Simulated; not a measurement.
# Ge (Fd-3m, 2 atoms in the cell): energy less the reference against strain, fitted and tested on a withheld row

System: Ge (Fd-3m, 2 atoms in the cell), 2 Ge in the cell. From the study “Ge (Fd-3m, 2 atoms in the cell): modes against uniaxial strain along [110]”.

Method: DFT LDA, scalar-relativistic, plane waves, PAW; PAW set soft_1. Settings shared by all rows: cutoff 420 eV, Gaussian occupations. At strain (%) -4 and 4 the gap on the mesh is under 0.05 eV, where mesh and smearing no longer suit, so these members are left out. The PAW files were made for PBE; the program adapts parts of them to the functional of the run, but their partial waves stay those of PBE, an approximation that was not tested in this session. Only the zone centre was solved, so an instability at another wavevector cannot show here. The k mesh is shifted off Γ, so the gap on the mesh misses a band edge that lies there.

Stress is positive in compression; energies are extrapolated to zero smearing, and E0 is that at rest; members with a gap under 0.05 eV are left out; the edges not held and the atoms are relaxed in each cell; all runs use 12×12×12 k points and Gaussian smearing of 0.015 eV.

Results; the value marked ? is withheld:

```
strain (%)  energy less the reference (meV/atom)
        -3                                 8.667
        -2                                 3.764
        -1                                     ?
         0                                 0.000
         1                                 0.898
         2                                 3.494
         3                                 7.677
```

**Question.** Fit the rows given and predict the energy less the reference at strain = -1 %.

**Law.** Counted from rest, the energy starts with the square of the strain, and a cubic term holds the first anharmonic part. In symbols, E = c2 x² + c3 x³, x in %, with energy less the reference in meV/atom.

**Fit.** Least squares on 5 rows gives c2 = 0.90792 and c3 = -0.01821.

```
strain (%)  computed     fit  computed − fit
        -3     8.667  8.6629          0.0041
        -2     3.764  3.7774         -0.0134
         1     0.898  0.8897          0.0083
         2     3.494  3.4860          0.0080
         3     7.677  7.6796         -0.0026
```

The cubic term is negative, so stretching costs less than compression of the same size.

**Prediction.** At strain = -1 % the law predicts 0.9261 meV/atom. The computed value is 0.916 meV/atom, 0.0101 below the prediction. The row lies between fitted rows, so this is an interpolation. The miss is about equal to the rms residual of the fit, 0.0082.

Wall times in the study that this comes from, which may hold more runs than are used here (LDA, Ge, 2 atoms, cutoff 420 eV), all on 4 threads of Intel Xeon 6975P-C (Granite Rapids), shared host:

| run | k-mesh | runs | wall time |
| --- | --- | --- | --- |
| cell relaxation | 14×14×14 | 1 | 3.9 s |
| cell relaxation | 12×12×12 | 7 | 4.7 to 15 s each |
| DFPT phonons | 12×12×12 | 7 | 13 to 32 s each |

[Logs are printed without paths, hosts, clocks, repeated set-up lines and the standing remarks that a program may print on its own settings, such as how far it seeks lower states.]

[Hosts, paths, dates, database ids (printed as entryN), source tags and the programs' standing remarks are cut or masked in the printed files.]
